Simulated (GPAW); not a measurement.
Two runs for the P K edge of atom 4 in CaNi2P2 (I4/mmm). Run A: GPAW, LDA, excited-electron core hole (neutral cell), 25-atom cell with 7.7 Å between holes, 4×4×4 k points, dipole transitions, Gaussian full width 0.9 eV up to 4 eV, rising linearly to 3.5 eV at 25 eV. Run B differs in one choice.

Energy from the lowest empty level; intensity scaled to a mean of 1 over the first 20 eV:

```
E (eV)     A     B
  -2.0  0.00  0.00
  -1.4  0.00  0.00
  -0.8  0.02  0.02
  -0.2  0.28  0.32
   0.4  0.90  1.09
   1.0  1.40  1.25
   1.6  1.09  1.14
   2.2  0.93  0.94
   2.8  0.97  0.94
   3.4  1.18  1.36
   4.0  1.64  1.83
   4.6  1.79  1.57
   5.2  1.35  1.20
   5.8  1.09  1.13
   6.4  1.01  1.34
   7.0  1.19  1.48
   7.6  1.34  1.36
   8.2  1.32  1.15
   8.8  1.22  0.99
   9.4  1.04  0.83
  10.0  0.86  0.69
  10.6  0.73  0.64
  11.2  0.65  0.67
  11.8  0.65  0.72
  12.4  0.72  0.79
  13.0  0.80  0.81
  13.6  0.84  0.77
  14.2  0.82  0.74
  14.8  0.79  0.76
  15.4  0.79  0.80
  16.0  0.80  0.84
  16.6  0.83  0.87
  17.2  0.85  0.90
  17.8  0.88  0.92
  18.4  0.88  0.90
  19.0  0.87  0.86
  19.6  0.84  0.82
  20.2  0.80  0.78
  20.8  0.77  0.76
  21.4  0.74  0.75
  22.0  0.73  0.74
  22.6  0.72  0.73
  23.2  0.72  0.73
  23.8  0.72  0.73
  24.4  0.72  0.74
  25.0  0.72  0.74
  25.6  0.72  0.74
  26.2  0.73  0.73
  26.8  0.72  0.71
  27.4  0.71  0.67
  28.0  0.69  0.63
  28.6  0.66  0.59
  29.2  0.62  0.55
  29.8  0.59  0.53
  30.4  0.56  0.53
  31.0  0.55  0.54
  31.6  0.56  0.59
```

What was changed?
a) the broadening
b) the plane-wave cutoff
c) the size of the supercell
d) the volume of the cell

(c): run B changes the supercell atoms from 25 to 5, and the k mesh follows the cell. Against the first run the r.m.s. difference is 12 %. The highest intensity below 16 eV goes from 4.5 eV (1.81) to 4.1 eV (1.84). Other settings could leave a like mark; this is the one that was changed.

Measured cost of the runs behind these results (GPAW, LDA, spin-polarised, CaNi2P2, cutoff 430 eV), all on 4 MPI ranks of Arm Neoverse V1, shared host:

| run | atoms | k-mesh | spectrum's k-mesh | empty bands | core hole | wall time |
| --- | --- | --- | --- | --- | --- | --- |
| SCF | 5 | 9×9×9 | – | – | – | 1.7 min |
| core-level spectrum | 25 | 3×3×3 | 4×4×4 | 262 | XCH | 24 min |
| core-level spectrum (altered settings) | 5 | 5×5×5 | 6×6×6 | 55 | XCH | 91 s |

[Banner, clock and machine lines of the logs are left out without a mark of their own.]

[Logs are printed without paths, hosts, clocks, repeated set-up lines and the standing remarks that a program may print on its own settings, such as how far it seeks lower states.]

[Hosts, paths, dates, database ids (printed as entryN), source tags and the programs' standing remarks are cut or masked in the printed files.]

[Lists of maxima count a maximum above −3 eV only where it reaches 4 % of the highest in the window and stands out from its surroundings by 2 % of it (1.5 % where it reaches 55 %); shoulders and weaker maxima are passed over, and of the rest the first, up to two pre-edge ones and the few strongest are named.]
